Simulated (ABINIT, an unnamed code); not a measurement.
# Rb (Im-3m): phonons and their coupling to the electrons, part 6 of 7

Aim: phonons of metallic Rb (Im-3m) and how strongly they couple to the electrons.

ABINIT 10.8.3; DFT PBE, scalar-relativistic, plane waves, PseudoDojo norm-conserving pseudopotentials.

So far, electron-phonon coupling constant: step 10 (coupling on the Fermi surface) 0.186. Also logarithmic mean frequency weighted by the coupling (K): step 10 36.8. The relaxed cell has a = 5.677 Å (conventional setting).

The database entry behind the starting cell lists a temperature near 78 K, so it need not match the best structure at ambient conditions.

## (11) Coupling on the Fermi surface

The same sum with Gaussians of 0.14 eV shows how far λ hangs on the way of summing.

Input file eph.abi:

```
# electron-phonon driver
optdriver 7
eph_task 1
getwfk_filepath "nscfo_WFK"
getddb_filepath "all_DDB"
getdvdb_filepath "all_DVDB"
ddb_ngqpt 6 6 6
eph_intmeth 1
eph_fsmear 0.005
eph_fsewin 0.15
symdynmat 0
dipdip 0
dipquad 0
quadquad 0
ph_ngqpt 18 18 18
ph_nqshift 1
ph_qshift 0.0 0.0 0.0
ph_intmeth 1
ph_smear 3.0 meV
ph_ndivsm 8
ph_nqpath 6
ph_qpath 
    0.0 0.0 0.0
    0.5 -0.5 0.5
    0.0 0.0 0.5
    0.0 0.0 0.0
    0.25 0.25 0.25
    0.5 -0.5 0.5
prtphdos 0

# basis, mesh and filling
ecut 20.0
ngkpt 24 24 24
nshiftk 1
shiftk 0.0 0.0 0.0
istwfk *1
occopt 7
tsmear 0.01
nband 10
nstep 100
diemac 1000000.0
prtebands 0
prtgsr 0

# cell and atoms
acell 3*1.0 Angstrom
rprim 
    -2.838323223 2.838323223 2.838323223
    2.838323223 -2.838323223 2.838323223
    2.838323223 2.838323223 -2.838323223
ntypat 1
znucl 37
natom 1
typat 1
xred 
    0.0 0.0 0.0
pp_dirpath "./pseudo"
pseudos "Rb.upf"
```

On the command line:

```bash
OMP_NUM_THREADS=1 mpirun -n 16 abinit eph.abi > eph.log
```

eph.abo, the main output file:

```text
[banners, grids, parts of the stress and lines that vanish by symmetry left out]
- input  file    -> eph.abi
- output file    -> eph.abo
- root for input  files -> ephi
- root for output files -> epho

 Symmetries : space group Im -3 m (#229); Bravais cI (body-center cubic)
================================================================================
 Values of the parameters that define the memory need of the present run
     intxc =       0    ionmov =       0      iscf =       7    lmnmax =       7
     lnmax =       7     mgfft =      40  mpssoang =       4    mqgrid =    3001
     natom =       1  nloc_mem =       1    nspden =       1   nspinor =       1
    nsppol =       1      nsym =      48    n1xccc =    2501    ntypat =       1
    occopt =       7   xclevel =       2
-    mband =          10        mffmem =           1         mkmem =          26
       mpw =        2659          nfft =       64000          nkpt =         413
================================================================================
================================================================================

--------------------------------------------------------------------------------
------------- Echo of variables that govern the present computation ------------
--------------------------------------------------------------------------------
-
- outvars: echo of selected default values
-   iomode0 =  0 , fftalg0 =312 , wfoptalg0 =  0
-
- outvars: echo of global parameters not present in the input file
-  max_nthreads =    1
-
 -outvars: echo values of preprocessed input variables --------
            acell      1.8897261259E+00  1.8897261259E+00  1.8897261259E+00 Bohr
              amu      8.54678000E+01
        ddb_ngqpt        6    6    6
           dipdip           0
          dipquad           0
             ecut      2.00000000E+01 Hartree
       eph_fsewin      1.50000000E-01 Hartree
       eph_fsmear      5.00000000E-03 Hartree
      eph_intmeth           1
-          fftalg         312
           istwfk        1    0    0    0    0    0    0    0    0    0
                         0    0    1    0    0    0    0    0    0    0
                         0    0    0    0    0    0    0    0    0    0
                         0    0    0    0    0    0    0    0    0    0
                         0    0    0    0    0    0    0    0    0    0
                       outvar_i_n : Printing only first  50 k-points.
              ixc     -101130
              kpt      0.00000000E+00  0.00000000E+00  0.00000000E+00
                       4.16666667E-02  0.00000000E+00  0.00000000E+00
                       8.33333333E-02  0.00000000E+00  0.00000000E+00
                       1.25000000E-01  0.00000000E+00  0.00000000E+00
                       [...]
                       outvar_i_n : Printing only first  50 k-points.
         kptrlatt       24    0    0      0   24    0      0    0   24
          kptrlen      2.22962891E+02
P           mkmem          26
            natom           1
            nband          10
            ngfft          40      40      40
             nkpt         413
            nstep         100
             nsym          48
           ntypat           1
              occ      2.000000  2.000000  2.000000  2.000000  1.000000  0.000000
                       0.000000  0.000000  0.000000  0.000000
                       2.000000  2.000000  2.000000  2.000000  1.000000  0.000000
                       0.000000  0.000000  0.000000  0.000000
                       [...]
                       prtocc : prtvol=0, do not print more k-points.
           occopt           7
        optdriver           7
       ph_intmeth        1
        ph_ndivsm           8
         ph_ngqpt       18   18   18
        ph_nqpath           6
         ph_smear      1.10247967E-04 Hartree
        prtebands           0
           prtgsr           0
         prtphdos           0
         quadquad           0
            rprim     -2.8383232230E+00  2.8383232230E+00  2.8383232230E+00
                       2.8383232230E+00 -2.8383232230E+00  2.8383232230E+00
                       2.8383232230E+00  2.8383232230E+00 -2.8383232230E+00
          spgroup         229
        symdynmat        0
           symrel      1  0  0   0  1  0   0  0  1      -1  0  0   0 -1  0   0  0 -1
                      -1 -1 -1   0  0  1   0  1  0       1  1  1   0  0 -1   0 -1  0
                       0  1  0   1  0  0  -1 -1 -1       0 -1  0  -1  0  0   1  1  1
                       0  0  1  -1 -1 -1   1  0  0       0  0 -1   1  1  1  -1  0  0
                       [...]
            typat      1
              wtk        0.00007    0.00087    0.00087    0.00087    0.00087    0.00087
                         0.00087    0.00087    0.00087    0.00087    0.00087    0.00087
                         0.00043    0.00174    0.00347    0.00347    0.00347    0.00347
                         0.00347    0.00347    0.00347    0.00347    0.00347    0.00347
                       [...]
                       outvars : Printing only first  50 k-points.
            znucl       37.00000

================================================================================

 chkinp: Checking input parameters for consistency.

================================================================================
== DATASET  1 ==================================================================
-   mpi_nproc: 16, omp_nthreads: 1 (-1 if OMP is not activated)

--- !DatasetInfo
iteration_state: {dtset: 1, }
dimensions: {natom: 1, nkpt: 413, mband: 10, nsppol: 1, nspinor: 1, nspden: 1, mpw: 2659, }
cutoff_energies: {ecut:  20.0, pawecutdg:  -1.0, }
electrons: {nelect:   9.00000000E+00, charge:   0.00000000E+00, occopt:   7.00000000E+00, tsmear:   1.00000000E-02, }
meta: {optdriver: 7, eph_task: 1, }
...

 mkfilename: getwfk from: nscfo_WFK

 mkfilename: getddb from: all_DDB

 mkfilename: getdvdb from: all_DVDB

- Reading GS states from WFK file: nscfo_WFK
- Reading DDB from file: all_DDB
- Reading DVDB from file: all_DVDB

  ==== Info on the Cryst% object ====
 Real(R)+Recip(G) space primitive vectors, cartesian coordinates (Bohr,Bohr^-1):
 R(1)= -5.3636535  5.3636535  5.3636535  G(1)=  0.0000000  0.0932200  0.0932200
 R(2)=  5.3636535 -5.3636535  5.3636535  G(2)=  0.0932200  0.0000000  0.0932200
 R(3)=  5.3636535  5.3636535 -5.3636535  G(3)=  0.0932200  0.0932200  0.0000000
 Unit cell volume ucvol=  6.1722306E+02 bohr^3
 Angles (23,13,12)=  1.09471221E+02  1.09471221E+02  1.09471221E+02 degrees
 Time-reversal symmetry is present
 Reduced atomic positions [iatom, xred, symbol]:
    1)    0.0000000  0.0000000  0.0000000  Rb

 DDB file with 16 blocks has been read.
- Cannot find dielectric tensor and Born effective charges in DDB file: all_DDB
 Values initialized with zeros.
- Cannot find quadrupole tensor in DDB file: all_DDB
 Values initialized with zeros.
       Homogeneous q point set in the B.Z.
 Grid q points  :      216
 greater than 80, so only write 20 of them
  1)   0.00000000E+00  0.00000000E+00  0.00000000E+00
  2)   1.66666667E-01  0.00000000E+00  0.00000000E+00
  3)   3.33333333E-01  0.00000000E+00  0.00000000E+00
  4)   5.00000000E-01  0.00000000E+00  0.00000000E+00
  5)  -3.33333333E-01  0.00000000E+00  0.00000000E+00
  6)  -1.66666667E-01  0.00000000E+00  0.00000000E+00
  7)   0.00000000E+00  1.66666667E-01  0.00000000E+00
  8)   1.66666667E-01  1.66666667E-01  0.00000000E+00
  9)   3.33333333E-01  1.66666667E-01  0.00000000E+00
 10)   5.00000000E-01  1.66666667E-01  0.00000000E+00
 11)  -3.33333333E-01  1.66666667E-01  0.00000000E+00
 12)  -1.66666667E-01  1.66666667E-01  0.00000000E+00
 13)   0.00000000E+00  3.33333333E-01  0.00000000E+00
 14)   1.66666667E-01  3.33333333E-01  0.00000000E+00
 15)   3.33333333E-01  3.33333333E-01  0.00000000E+00
 16)   5.00000000E-01  3.33333333E-01  0.00000000E+00
 17)  -3.33333333E-01  3.33333333E-01  0.00000000E+00
 18)  -1.66666667E-01  3.33333333E-01  0.00000000E+00
 19)   0.00000000E+00  5.00000000E-01  0.00000000E+00
 20)   1.66666667E-01  5.00000000E-01  0.00000000E+00

 The interatomic forces have been obtained

--- Pseudopotential description ------------------------------------------------
- pspini: atom type   1  psp file is ./pseudo/Rb.upf

   3.05146072E+02                                ecore*ucvol(ha*bohr**3)
--------------------------------------------------------------------------------

 Linear tetrahedron method.
 Mesh step:  10.0 (meV) with npts: 3831
 From emin: -31.3 to emax:   7.0 (eV)
 Number of k-points in the IBZ: 413
 Fermi level:   4.75937610E-01 (eV)
 Total electron DOS at Fermi level in states/eV:   9.11171470E-01
 Total number of electrons at eF:    9.0

- Writing electron DOS to file: epho_EDOS

 ==== Fermi surface info ====
 FS integration done with gaussian method and broadening:  0.1 (meV)
 Total number of k-points in the full mesh: 13824
 For spin: 1
    Number of BZ k-points close to the Fermi surface: 13824 [100.0 %]
    Maximum number of bands crossing the Fermi level: 5
    min band: 5
    Max band: 9

 q-point =    0.000000E+00    0.000000E+00    0.000000E+00
 Mode number    Frequency (Ha)  Linewidth (Ha)  Lambda(q,n)
    1        0.000000E+00    0.000000E+00    0.000000E+00
    2        0.000000E+00    0.000000E+00    0.000000E+00
    3        0.000000E+00    0.000000E+00    0.000000E+00

 q-point =    1.666667E-01    0.000000E+00    0.000000E+00
 Mode number    Frequency (Ha)  Linewidth (Ha)  Lambda(q,n)
    1        2.204403E-05    3.841879E-09    1.014988E-01
    2        6.777044E-05    6.850060E-09    1.914755E-02
    3        1.061797E-04    1.746348E-07    1.988599E-01

 q-point =    3.333333E-01    0.000000E+00    0.000000E+00
 Mode number    Frequency (Ha)  Linewidth (Ha)  Lambda(q,n)
    1        3.681676E-05    2.382120E-08    2.256171E-01
    2        1.178783E-04    3.264602E-08    3.016213E-02
    3        1.861446E-04    2.746960E-07    1.017773E-01

 q-point =    5.000000E-01    0.000000E+00    0.000000E+00
 Mode number    Frequency (Ha)  Linewidth (Ha)  Lambda(q,n)
    1        4.187920E-05    3.796339E-08    2.778866E-01
    2        1.364142E-04    4.576916E-08    3.157569E-02
    3        2.153069E-04    2.971786E-07    8.230024E-02

 q-point =    1.666667E-01    1.666667E-01    0.000000E+00
 Mode number    Frequency (Ha)  Linewidth (Ha)  Lambda(q,n)
[...]
q-point =    3.333333E-01    1.666667E-01    0.000000E+00
 Mode number    Frequency (Ha)  Linewidth (Ha)  Lambda(q,n)
[...]
q-point =    3.333333E-01    3.333333E-01    0.000000E+00
 Mode number    Frequency (Ha)  Linewidth (Ha)  Lambda(q,n)
[...]
q-point =    1.666667E-01    1.666667E-01    1.666667E-01
 Mode number    Frequency (Ha)  Linewidth (Ha)  Lambda(q,n)
[...]
q-point =    3.333333E-01    1.666667E-01    1.666667E-01
 Mode number    Frequency (Ha)  Linewidth (Ha)  Lambda(q,n)
[...]
q-point =   -1.666667E-01    1.666667E-01    1.666667E-01
 Mode number    Frequency (Ha)  Linewidth (Ha)  Lambda(q,n)
[...]
q-point =   -3.333333E-01    3.333333E-01    1.666667E-01
 Mode number    Frequency (Ha)  Linewidth (Ha)  Lambda(q,n)
[...]
q-point =    5.000000E-01    5.000000E-01    1.666667E-01
 Mode number    Frequency (Ha)  Linewidth (Ha)  Lambda(q,n)
[...]
q-point =   -3.333333E-01    5.000000E-01    1.666667E-01
 Mode number    Frequency (Ha)  Linewidth (Ha)  Lambda(q,n)
[...]
q-point =   -3.333333E-01    3.333333E-01    3.333333E-01
 Mode number    Frequency (Ha)  Linewidth (Ha)  Lambda(q,n)
[...]
3        1.779440E-04    1.630231E-07    6.609704E-02

 q-point =    5.000000E-01    5.000000E-01    3.333333E-01
 Mode number    Frequency (Ha)  Linewidth (Ha)  Lambda(q,n)
    1        1.715714E-04    7.297342E-08    3.182542E-02
    2        1.867641E-04    4.982973E-08    1.834007E-02
    3        2.042634E-04    1.139808E-07    3.507116E-02

 q-point =    5.000000E-01    5.000000E-01    5.000000E-01
 Mode number    Frequency (Ha)  Linewidth (Ha)  Lambda(q,n)
    1        2.010486E-04    5.769463E-08    1.832451E-02
    2        2.010486E-04    5.769463E-08    1.832451E-02
    3        2.010486E-04    5.769530E-08    1.832473E-02

 lambda=   0.1904

== END DATASET(S) ==============================================================
================================================================================

 -outvars: echo values of variables after computation
            acell      1.8897261259E+00  1.8897261259E+00  1.8897261259E+00 Bohr
           etotal      0.0000000000E+00
            fcart      0.0000000000E+00  0.0000000000E+00  0.0000000000E+00
           strten      0.0000000000E+00  0.0000000000E+00  0.0000000000E+00
================================================================================
```

Read from the output:

```
electron-phonon coupling constant                   : 0.1904
logarithmic mean frequency weighted by the coupling : 34.6 K
```

Couplings of single modes at the solved wavevectors; frequencies and widths converted from Hartree. Mode couplings, the first 40 of 45 rows:

| q (fractions) | mode | frequency (cm⁻¹) | lambda | linewidth (GHz) |
| --- | --- | --- | --- | --- |
| 0.1667 0 0 | 1 | 4.8 | 0.1015 | 0.03 |
| 0.1667 0 0 | 2 | 14.9 | 0.0191 | 0.05 |
| 0.1667 0 0 | 3 | 23.3 | 0.1989 | 1.15 |
| 0.3333 0 0 | 1 | 8.1 | 0.2256 | 0.16 |
| 0.3333 0 0 | 2 | 25.9 | 0.0302 | 0.21 |
| 0.3333 0 0 | 3 | 40.9 | 0.1018 | 1.81 |
| 0.5 0 0 | 1 | 9.2 | 0.2779 | 0.25 |
| 0.5 0 0 | 2 | 29.9 | 0.0316 | 0.3 |
| 0.5 0 0 | 3 | 47.3 | 0.0823 | 1.96 |
| 0.1667 0.1667 0 | 1 | 13.7 | 0.0986 | 0.2 |
| 0.1667 0.1667 0 | 2 | 22.6 | 0.035 | 0.19 |
| 0.1667 0.1667 0 | 3 | 36.3 | 0.1041 | 1.46 |
| 0.3333 0.1667 0 | 1 | 16.4 | 0.0842 | 0.24 |
| 0.3333 0.1667 0 | 2 | 31.9 | 0.0261 | 0.28 |
| 0.3333 0.1667 0 | 3 | 44.6 | 0.0752 | 1.59 |
| 0.3333 0.3333 0 | 1 | 19.9 | 0.0557 | 0.23 |
| 0.3333 0.3333 0 | 2 | 40.9 | 0.0496 | 0.88 |
| 0.3333 0.3333 0 | 3 | 40.9 | 0.0496 | 0.88 |
| 0.1667 0.1667 0.1667 | 1 | 25.1 | 0.044 | 0.29 |
| 0.1667 0.1667 0.1667 | 2 | 25.1 | 0.044 | 0.29 |
| 0.1667 0.1667 0.1667 | 3 | 42.6 | 0.073 | 1.41 |
| 0.3333 0.1667 0.1667 | 1 | 26.2 | 0.0504 | 0.37 |
| 0.3333 0.1667 0.1667 | 2 | 34.1 | 0.0414 | 0.51 |
| 0.3333 0.1667 0.1667 | 3 | 41.9 | 0.0662 | 1.24 |
| -0.1667 0.1667 0.1667 | 1 | 21.2 | 0.0542 | 0.26 |
| -0.1667 0.1667 0.1667 | 2 | 21.2 | 0.0542 | 0.26 |
| -0.1667 0.1667 0.1667 | 3 | 24.8 | 0.1952 | 1.27 |
| -0.3333 0.3333 0.1667 | 1 | 22.4 | 0.0555 | 0.3 |
| -0.3333 0.3333 0.1667 | 2 | 30.3 | 0.0274 | 0.27 |
| -0.3333 0.3333 0.1667 | 3 | 40.1 | 0.0788 | 1.35 |
| 0.5 0.5 0.1667 | 1 | 22.2 | 0.0378 | 0.2 |
| 0.5 0.5 0.1667 | 2 | 34 | 0.0215 | 0.26 |
| 0.5 0.5 0.1667 | 3 | 46.4 | 0.0643 | 1.47 |
| -0.3333 0.5 0.1667 | 1 | 26.3 | 0.0351 | 0.26 |
| -0.3333 0.5 0.1667 | 2 | 38.8 | 0.0271 | 0.43 |
| -0.3333 0.5 0.1667 | 3 | 43.9 | 0.0514 | 1.06 |
| -0.3333 0.3333 0.3333 | 1 | 37.7 | 0.0193 | 0.29 |
| -0.3333 0.3333 0.3333 | 2 | 37.7 | 0.0193 | 0.29 |
| -0.3333 0.3333 0.3333 | 3 | 39.1 | 0.0661 | 1.07 |
| 0.5 0.5 0.3333 | 1 | 37.7 | 0.0318 | 0.48 |

ω_log is not in the output file: it is worked out here from the mode couplings with the weights of the stars. The run also writes an interpolated α²F; it is smeared by 3 meV, which distorts soft spectra, and is not used here.

λ sums to 0.19 on the q mesh, where the acoustic modes at Γ count as zero, against 0.19 by tetrahedra; the strongest single coupling, 0.28, is that of mode 1 at q = (0.5 0 0).

## (12) Electron-phonon sums

The same sum with Gaussians of 0.27 eV shows how far λ hangs on the way of summing.

eph.abi, as its differences from that of step 11:

```diff
@@ -8,3 +8,3 @@
 eph_intmeth 1
-eph_fsmear 0.005
+eph_fsmear 0.01
 eph_fsewin 0.15
```

eph.abo, the main output file:

```text
[banners, grids, parts of the stress and lines that vanish by symmetry left out]
- input  file    -> eph.abi
- output file    -> eph.abo
- root for input  files -> ephi
[...]
Symmetries : space group Im -3 m (#229); Bravais cI (body-center cubic)
[...]
mpw =        2659          nfft =       64000          nkpt =         413
[...]
== DATASET  1 ==================================================================
[...]
cutoff_energies: {ecut:  20.0, pawecutdg:  -1.0, }
[...]
Total number of k-points in the full mesh: 13824
[...]
lambda=   0.1856
[...]
fcart      0.0000000000E+00  0.0000000000E+00  0.0000000000E+00
           strten      0.0000000000E+00  0.0000000000E+00  0.0000000000E+00
================================================================================

[key lines of the parts left out:]
Fermi level:   4.75937610E-01 (eV)
```

Read from the output:

| Item | Value |
| --- | --- |
| electron-phonon coupling constant | 0.1856 |
| logarithmic mean frequency weighted by the coupling | 33.7 K |

Couplings of single modes at the solved wavevectors; frequencies and widths converted from Hartree. Mode couplings, the first 40 of 45 rows:

| q (fractions) | mode | frequency (cm⁻¹) | lambda | linewidth (GHz) |
| --- | --- | --- | --- | --- |
| 0.1667 0 0 | 1 | 4.8 | 0.2043 | 0.05 |
| 0.1667 0 0 | 2 | 14.9 | 0.0369 | 0.09 |
| 0.1667 0 0 | 3 | 23.3 | 0.1845 | 1.07 |
| 0.3333 0 0 | 1 | 8.1 | 0.2034 | 0.14 |
| 0.3333 0 0 | 2 | 25.9 | 0.0255 | 0.18 |
| 0.3333 0 0 | 3 | 40.9 | 0.0984 | 1.75 |
| 0.5 0 0 | 1 | 9.2 | 0.2075 | 0.19 |
| 0.5 0 0 | 2 | 29.9 | 0.022 | 0.21 |
| 0.5 0 0 | 3 | 47.3 | 0.0803 | 1.91 |
| 0.1667 0.1667 0 | 1 | 13.7 | 0.0848 | 0.17 |
| 0.1667 0.1667 0 | 2 | 22.6 | 0.0373 | 0.2 |
| 0.1667 0.1667 0 | 3 | 36.3 | 0.1029 | 1.44 |
| 0.3333 0.1667 0 | 1 | 16.4 | 0.0705 | 0.2 |
| 0.3333 0.1667 0 | 2 | 31.9 | 0.0273 | 0.3 |
| 0.3333 0.1667 0 | 3 | 44.6 | 0.0745 | 1.58 |
| 0.3333 0.3333 0 | 1 | 19.9 | 0.0407 | 0.17 |
| 0.3333 0.3333 0 | 2 | 40.9 | 0.0498 | 0.89 |
| 0.3333 0.3333 0 | 3 | 40.9 | 0.0498 | 0.89 |
| 0.1667 0.1667 0.1667 | 1 | 25.1 | 0.0456 | 0.3 |
| 0.1667 0.1667 0.1667 | 2 | 25.1 | 0.0456 | 0.3 |
| 0.1667 0.1667 0.1667 | 3 | 42.6 | 0.0735 | 1.42 |
| 0.3333 0.1667 0.1667 | 1 | 26.2 | 0.0507 | 0.37 |
| 0.3333 0.1667 0.1667 | 2 | 34.1 | 0.0411 | 0.51 |
| 0.3333 0.1667 0.1667 | 3 | 41.9 | 0.0657 | 1.23 |
| -0.1667 0.1667 0.1667 | 1 | 21.2 | 0.0379 | 0.18 |
| -0.1667 0.1667 0.1667 | 2 | 21.2 | 0.0379 | 0.18 |
| -0.1667 0.1667 0.1667 | 3 | 24.8 | 0.1879 | 1.23 |
| -0.3333 0.3333 0.1667 | 1 | 22.4 | 0.0561 | 0.3 |
| -0.3333 0.3333 0.1667 | 2 | 30.3 | 0.0256 | 0.25 |
| -0.3333 0.3333 0.1667 | 3 | 40.1 | 0.0786 | 1.34 |
| 0.5 0.5 0.1667 | 1 | 22.2 | 0.0395 | 0.21 |
| 0.5 0.5 0.1667 | 2 | 34 | 0.0214 | 0.26 |
| 0.5 0.5 0.1667 | 3 | 46.4 | 0.0632 | 1.45 |
| -0.3333 0.5 0.1667 | 1 | 26.3 | 0.031 | 0.23 |
| -0.3333 0.5 0.1667 | 2 | 38.8 | 0.027 | 0.43 |
| -0.3333 0.5 0.1667 | 3 | 43.9 | 0.0509 | 1.04 |
| -0.3333 0.3333 0.3333 | 1 | 37.7 | 0.0208 | 0.32 |
| -0.3333 0.3333 0.3333 | 2 | 37.7 | 0.0208 | 0.32 |
| -0.3333 0.3333 0.3333 | 3 | 39.1 | 0.0645 | 1.05 |
| 0.5 0.5 0.3333 | 1 | 37.7 | 0.0286 | 0.43 |

ω_log is not in the output file: it is worked out here from the mode couplings with the weights of the stars. The run also writes an interpolated α²F; it is smeared by 3 meV, which distorts soft spectra, and is not used here.

λ sums to 0.19 on the q mesh, where the acoustic modes at Γ count as zero, against 0.19 by tetrahedra; the strongest single coupling, 0.21, is that of mode 1 at q = (0.5 0 0).

## (13) The ways of summing compared

On a dense enough mesh, tetrahedra and narrow Gaussians give the same coupling.

λ by way of summing:

| Fermi-surface sums | lambda (q mesh) | ω_log (K) |
| --- | --- | --- |
| tetrahedra | 0.1862 | 36.8 |
| Gaussian 0.005 Ha | 0.1904 | 34.6 |
| Gaussian 0.01 Ha | 0.1856 | 33.7 |

An estimate of Tc was made after this but is left out, as negligible.

On the q mesh λ spans 0.19 to 0.19, so the totals agree within 3 %; the q mesh is not tested by this.

(Part 6 of 7 ends here.)

[Host names and launcher messages were left out of these logs when they were recorded.]

[Logs are printed without paths, hosts, clocks, repeated set-up lines and the standing remarks that a program may print on its own settings, such as how far it seeks lower states.]

[Hosts, paths, dates, database ids (printed as entryN), source tags and the programs' standing remarks are cut or masked in the printed files.]
